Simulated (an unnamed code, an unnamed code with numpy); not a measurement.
# InP: band edges against volume, part 2 of 2

How do the gap and the masses of InP follow its volume? The cell was relaxed beforehand at this level; its volume lies 2.3 % over that of the starting entry.

unnamed code; DFT r2SCAN, spin-orbit coupling, plane waves, PAW; PAW set soft_1.

So far, gap on the ground-state mesh (eV): step 2 (tighter thresholds) 1.00; step 10 (band edges, V/V0 = 0.96) 1.24; step 12 (band edges, V/V0 = 1.04) 0.772; step 14 (band edges, V/V0 = 0.94) 1.36; step 16 (band edges, V/V0 = 1.06) 0.661.

The database entry behind the starting cell differs from later determinations by our own check (0.1 to 0.3 % short, probably kX units), so it need not match the best structure at ambient conditions.

**18. Band edges, V/V0 = 0.91**

File input.yaml:

```yaml
crystal:
  lattice:
    - [0.0, 2.861331922, 2.861331922]
    - [2.861331922, 0.0, 2.861331922]
    - [2.861331922, 2.861331922, 0.0]
  atoms:
    - { symbol: In, position: [0.0, 0.0, 0.0] }
    - { symbol: P, position: [0.75, 0.75, 0.75] }
kpoints:
  mp_grid: { grid: [6, 6, 6] }
hamiltonian:
  xc: r2scan
  pseudopotentials: { kind: paw_fr, paw: { folder: soft_1 } }
scf:
  occupations: { method: gaussian, width: 0.01 }
  n_extra_bands: 16
output:
  eigenvalues: true
  eigenstates:
    kpoints:
      - [0.0, 0.0, 0.0]
      - [0.0, 0.003643161, 0.003643161]
      - [0.003643161, 0.0, 0.003643161]
      - [0.003643161, 0.003643161, 0.0]
      - [0.002576104, 0.002576104, 0.005152208]
      - [-0.002576104, 0.002576104, 0.0]
      - [0.002576104, 0.005152208, 0.002576104]
      - [-0.002576104, 0.0, 0.002576104]
      [... 151 more points cut here ...]
magnetization:
  noncollinear: true
  spin_orbit: true
checkpoint:
  read: start.run
  write: ck
  compress: false
  write_wavefunctions: false
  write_every: 100000
```

Launch:

```bash
$ dft run input.yaml --threads 4 --pin off --max-ram 9216MiB --backend cpu --events-out ev --progress --plain --runs-dir out
```

It took 24 s on 4 threads of Intel Xeon at 2.70GHz, shared host; peak memory 0.7 GiB; 94 s of CPU time.

Principal masses from central differences at 0.008 and 0.03 1/Å; none where several bands meet, where no mass tensor could be fitted or where the gap at the point is too small for a parabola. Band extrema:

| band | point | k1 | k2 | k3 | valleys in the zone | degeneracy | E - E_VBM (eV) | direct gap there (eV) | m1 (m_e) | m2 (m_e) | m3 (m_e) | DOS mass of one valley (m_e) | conductivity mass (m_e) | non-parabolicity (1/eV) |
| --- | --- | --- | --- | --- | --- | --- | --- | --- | --- | --- | --- | --- | --- | --- |
| conduction | Γ | 0 | 0 | 0 | 1 | 2 | 1.545 | 1.545 | 0.105 | 0.105 | 0.105 | 0.105 | 0.105 | 0.8 |
| valence | Γ | 0 | 0 | 0 | 1 | 4 | 0 | 1.545 | - | - | - | - | - | - |
| conduction | X | 0 | -0.5 | -0.5 | 3 | 2 | 1.845 | 4.503 | 0.25 | 0.25 | 1.91 | 0.492 | 0.351 | - |

The gap is 1.545 eV, +544 meV against the first member of the series.

**19. Cell, V/V0 = 0.88**

The cell differs from the one that the last finished run ended in (a 4.047 → 4.002 Å, b 4.047 → 4.002 Å, c 4.047 → 4.002 Å).

input.yaml, the sections that differ from step 18:

```yaml
crystal:
  lattice:
    - [0.0, 2.8295367134, 2.8295367134]
    - [2.8295367134, 0.0, 2.8295367134]
    - [2.8295367134, 2.8295367134, 0.0]
  atoms:
    - { symbol: In, position: [0.0, 0.0, 0.0] }
    - { symbol: P, position: [0.75, 0.75, 0.75] }
scf:
  occupations: { method: gaussian, width: 0.02 }
output:
  forces: true
  stress: true
  eigenvalues: true
# kpoints, hamiltonian, magnetization: as in step 18
# checkpoint: removed
```

Elapsed: 4.1 s, on 4 threads; peak memory 0.58 GiB.

The pressure is 11.69 GPa.

The run ends at a pressure of 11.69 GPa.

**20. Band edges, V/V0 = 0.88**

input.yaml, the sections that differ from step 19:

```yaml
scf:
  occupations: { method: gaussian, width: 0.01 }
  n_extra_bands: 16
output:
  eigenvalues: true
  eigenstates:
    kpoints:
      - [0.0, 0.0, 0.0]
      - [0.0, 0.003602678, 0.003602678]
      - [0.003602678, 0.0, 0.003602678]
      - [0.003602678, 0.003602678, 0.0]
      - [0.002547478, 0.002547478, 0.005094956]
      - [-0.002547478, 0.002547478, 0.0]
      - [0.002547478, 0.005094956, 0.002547478]
      - [-0.002547478, 0.0, 0.002547478]
      [... 151 more points cut here ...]
checkpoint:
  read: start.run
  write: ck
  compress: false
  write_wavefunctions: false
  write_every: 100000
# crystal, kpoints, hamiltonian, magnetization: as in step 19
```

It took 19 s on 4 threads; peak memory 0.68 GiB; 71 s of CPU time.

Principal masses from central differences at 0.008 and 0.03 1/Å; none where several bands meet, where no mass tensor could be fitted or where the gap at the point is too small for a parabola. Band extrema:

| band | point | k1 | k2 | k3 | valleys in the zone | degeneracy | E - E_VBM (eV) | direct gap there (eV) | m1 (m_e) | m2 (m_e) | m3 (m_e) | DOS mass of one valley (m_e) | conductivity mass (m_e) | non-parabolicity (1/eV) |
| --- | --- | --- | --- | --- | --- | --- | --- | --- | --- | --- | --- | --- | --- | --- |
| conduction | Γ | 0 | 0 | 0 | 1 | 2 | 1.734 | 1.734 | 0.116 | 0.116 | 0.116 | 0.116 | 0.116 | 0.76 |
| valence | Γ | 0 | 0 | 0 | 1 | 4 | 0 | 1.734 | - | - | - | - | - | - |
| conduction | X | 0 | -0.5 | -0.5 | 3 | 2 | 1.779 | 4.569 | 0.247 | 0.247 | 1.86 | 0.484 | 0.347 | - |

The gap is 1.734 eV, +733 meV against the first member of the series.

**21. The series**

This step: DFT r2SCAN, spin-orbit coupling, plane waves, PAW; PAW set soft_1 (unnamed code with numpy post-processing).

Volume imposed; symmetry fixes shape and sites; hole masses are thermal values and scatter by a few per cent. Series, by row:

| V/V0 | strain of the first free axis | strain of the second free axis | pressure (GPa) | volume (Å³/atom) | gap (eV) | VBM | CBM | electron conductivity mass (m_e) | hole conductivity mass (m_e) | next valence level below the top (eV) |
| --- | --- | --- | --- | --- | --- | --- | --- | --- | --- | --- |
| 0.88 | - | - | 11.69 | 22.65 | 1.734 | Γ | Γ | 0.116 | 0.515 | 0.0937 |
| 0.91 | - | - | 8.01 | 23.43 | 1.545 | Γ | Γ | 0.105 | 0.537 | 0.0937 |
| 0.94 | - | - | 4.89 | 24.2 | 1.36 | Γ | Γ | 0.0947 | 0.558 | 0.0936 |
| 0.96 | - | - | 3.08 | 24.71 | 1.238 | Γ | Γ | 0.0876 | 0.572 | 0.0935 |
| 0.98 | - | - | 1.45 | 25.23 | 1.119 | Γ | Γ | 0.0805 | 0.586 | 0.0933 |
| 1 | - | - | 0 | 25.74 | 1.001 | Γ | Γ | 0.0734 | 0.6 | 0.0931 |
| 1.02 | - | - | -1.3 | 26.26 | 0.8852 | Γ | Γ | 0.0661 | 0.613 | 0.0929 |
| 1.04 | - | - | -2.46 | 26.77 | 0.7717 | Γ | Γ | 0.0589 | 0.626 | 0.0927 |
| 1.06 | - | - | -3.5 | 27.29 | 0.6605 | Γ | Γ | 0.0516 | 0.64 | 0.0924 |

**22. What came out**

```json
{
 "V/V0 = 0.88": "gap 1.734 eV, electron conductivity mass 0.116 mₑ, pressure 11.7 GPa",
 "V/V0 = 0.91": "gap 1.545 eV, electron conductivity mass 0.105 mₑ, pressure 8.0 GPa",
 "V/V0 = 0.94": "gap 1.360 eV, electron conductivity mass 0.0947 mₑ, pressure 4.9 GPa",
 "V/V0 = 0.96": "gap 1.238 eV, electron conductivity mass 0.0876 mₑ, pressure 3.1 GPa",
 "V/V0 = 0.98": "gap 1.119 eV, electron conductivity mass 0.0805 mₑ, pressure 1.4 GPa",
 "V/V0 = 1": "gap 1.001 eV, electron conductivity mass 0.0734 mₑ, pressure 0.0 GPa",
 "V/V0 = 1.02": "gap 0.885 eV, electron conductivity mass 0.0661 mₑ, pressure -1.3 GPa",
 "V/V0 = 1.04": "gap 0.772 eV, electron conductivity mass 0.0589 mₑ, pressure -2.5 GPa",
 "V/V0 = 1.06": "gap 0.660 eV, electron conductivity mass 0.0516 mₑ, pressure -3.5 GPa"
}
```

A parabola through the 5 volumes nearest rest with the conduction minimum at Γ gives dE_g/dlnV = -5.83 eV at V/V0 = 1, and the pressures give a bulk modulus of 69 GPa there, so the gap moves by 85 meV/GPa. The structure type is kept, and no dislocations or phase changes relieve the strain. Masses in the series are curvatures where the edge is a single band and thermal averages where it is degenerate or crowded, so they are not all alike in kind. Semilocal functionals usually give gaps that are too small, and light masses that are too light along with them. The PAW files were made for PBE, whichever functional acts on the valence electrons.

[Launcher and loader lines and one remark on files are left out of these logs.]

[Logs are printed without paths, hosts, clocks, repeated set-up lines and the standing remarks that a program may print on its own settings, such as how far it seeks lower states.]

[Hosts, paths, dates, database ids (printed as entryN), source tags and the programs' standing remarks are cut or masked in the printed files.]
